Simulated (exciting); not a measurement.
SiS2, space group I-42d, S K edge of atom 1, with 2 Si at 2.13 Å (bent, 109°, site symmetry 2); the tensor is averaged over the atoms equivalent by symmetry. Method: exciting, all-electron LAPW+lo, LDA, exchange and screened direct term (singlet BSE), 3×3×3 shifted k points, 43 conduction bands, |G+q| up to 3 bohr⁻¹, full RPA screening with nempty = 77, Lorentzian half width 0.45 eV.

```xyz
6
Lattice="-2.7100 2.7100 4.3590 2.7100 -2.7100 4.3590 2.7100 2.7100 -4.3590" Properties=species:S:1:pos:R:3 pbc="T T T"
S     4.0650    1.2314   -1.0897
S     1.4786    1.3550    5.4487
S    -1.3550    1.4786    3.2692
S     1.2314    1.3550    1.0897
Si    0.0000    2.7100    2.1795
Si    0.0000    0.0000    0.0000
```

Energy from the Kohn–Sham onset, core level to the lowest empty state found on the meshes used; scaled to the maximum of the polarisation mean:

| E (eV) | curve 1 | curve 2 |
| --- | --- | --- |
| -5.0 | 0.02 | 0.02 |
| -4.5 | 0.02 | 0.02 |
| -4.0 | 0.02 | 0.03 |
| -3.5 | 0.03 | 0.04 |
| -3.0 | 0.04 | 0.06 |
| -2.5 | 0.06 | 0.09 |
| -2.0 | 0.10 | 0.16 |
| -1.5 | 0.21 | 0.35 |
| -1.0 | 0.54 | 0.95 |
| -0.5 | 0.57 | 0.90 |
| 0.0 | 0.50 | 0.55 |
| 0.5 | 0.54 | 0.44 |
| 1.0 | 0.47 | 0.35 |
| 1.5 | 0.40 | 0.29 |
| 2.0 | 0.35 | 0.29 |
| 2.5 | 0.32 | 0.28 |
| 3.0 | 0.32 | 0.29 |
| 3.5 | 0.31 | 0.27 |
| 4.0 | 0.31 | 0.30 |
| 4.5 | 0.32 | 0.34 |
| 5.0 | 0.28 | 0.33 |
| 5.5 | 0.27 | 0.34 |
| 6.0 | 0.27 | 0.32 |
| 6.5 | 0.28 | 0.28 |
| 7.0 | 0.28 | 0.26 |
| 7.5 | 0.27 | 0.22 |
| 8.0 | 0.26 | 0.19 |
| 8.5 | 0.25 | 0.18 |
| 9.0 | 0.21 | 0.18 |
| 9.5 | 0.21 | 0.18 |
| 10.0 | 0.20 | 0.18 |
| 10.5 | 0.17 | 0.19 |
| 11.0 | 0.17 | 0.21 |
| 11.5 | 0.18 | 0.23 |
| 12.0 | 0.18 | 0.20 |
| 12.5 | 0.18 | 0.19 |
| 13.0 | 0.19 | 0.18 |
| 13.5 | 0.19 | 0.17 |
| 14.0 | 0.19 | 0.16 |
| 14.5 | 0.19 | 0.16 |
| 15.0 | 0.19 | 0.16 |
| 15.5 | 0.18 | 0.17 |

The curves are the diagonal elements of Im ε for ε ∥ c and ⊥ c. Which is which?

Curve 1: ε ∥ c, maxima -0.8 eV (0.68), 0.3 eV (0.56) and 2.8 eV (0.33); 4 lower ones aren't listed. Curve 2: ε ⊥ c, maxima -0.8 eV (1.16), 4.6 eV (0.34) and 11.4 eV (0.23). A K edge probes the empty p states along ε, which follow the bonds' lengths and directions.

Wall times in the study that this comes from, which may hold more runs than are used here (exciting, LDA, LAPW, SiS2, 6 atoms), all on 2 MPI ranks of Arm Neoverse V1, shared host:

| run | k-mesh | empty bands | runs | wall time |
| --- | --- | --- | --- | --- |
| SCF | 3×3×4 | – | 2 | 5.3 to 6.3 min each |
| core-level BSE | 3×3×3 | 43 | 1 | 33 min |

Each time is that of one step. Some steps read the files of earlier runs, which need not all be listed here.

[Banner, clock and machine lines of the logs are left out without a mark of their own.]

[Logs are printed without paths, hosts, clocks, repeated set-up lines and the standing remarks that a program may print on its own settings, such as how far it seeks lower states.]

[Hosts, paths, dates, database ids (printed as entryN), source tags and the programs' standing remarks are cut or masked in the printed files.]
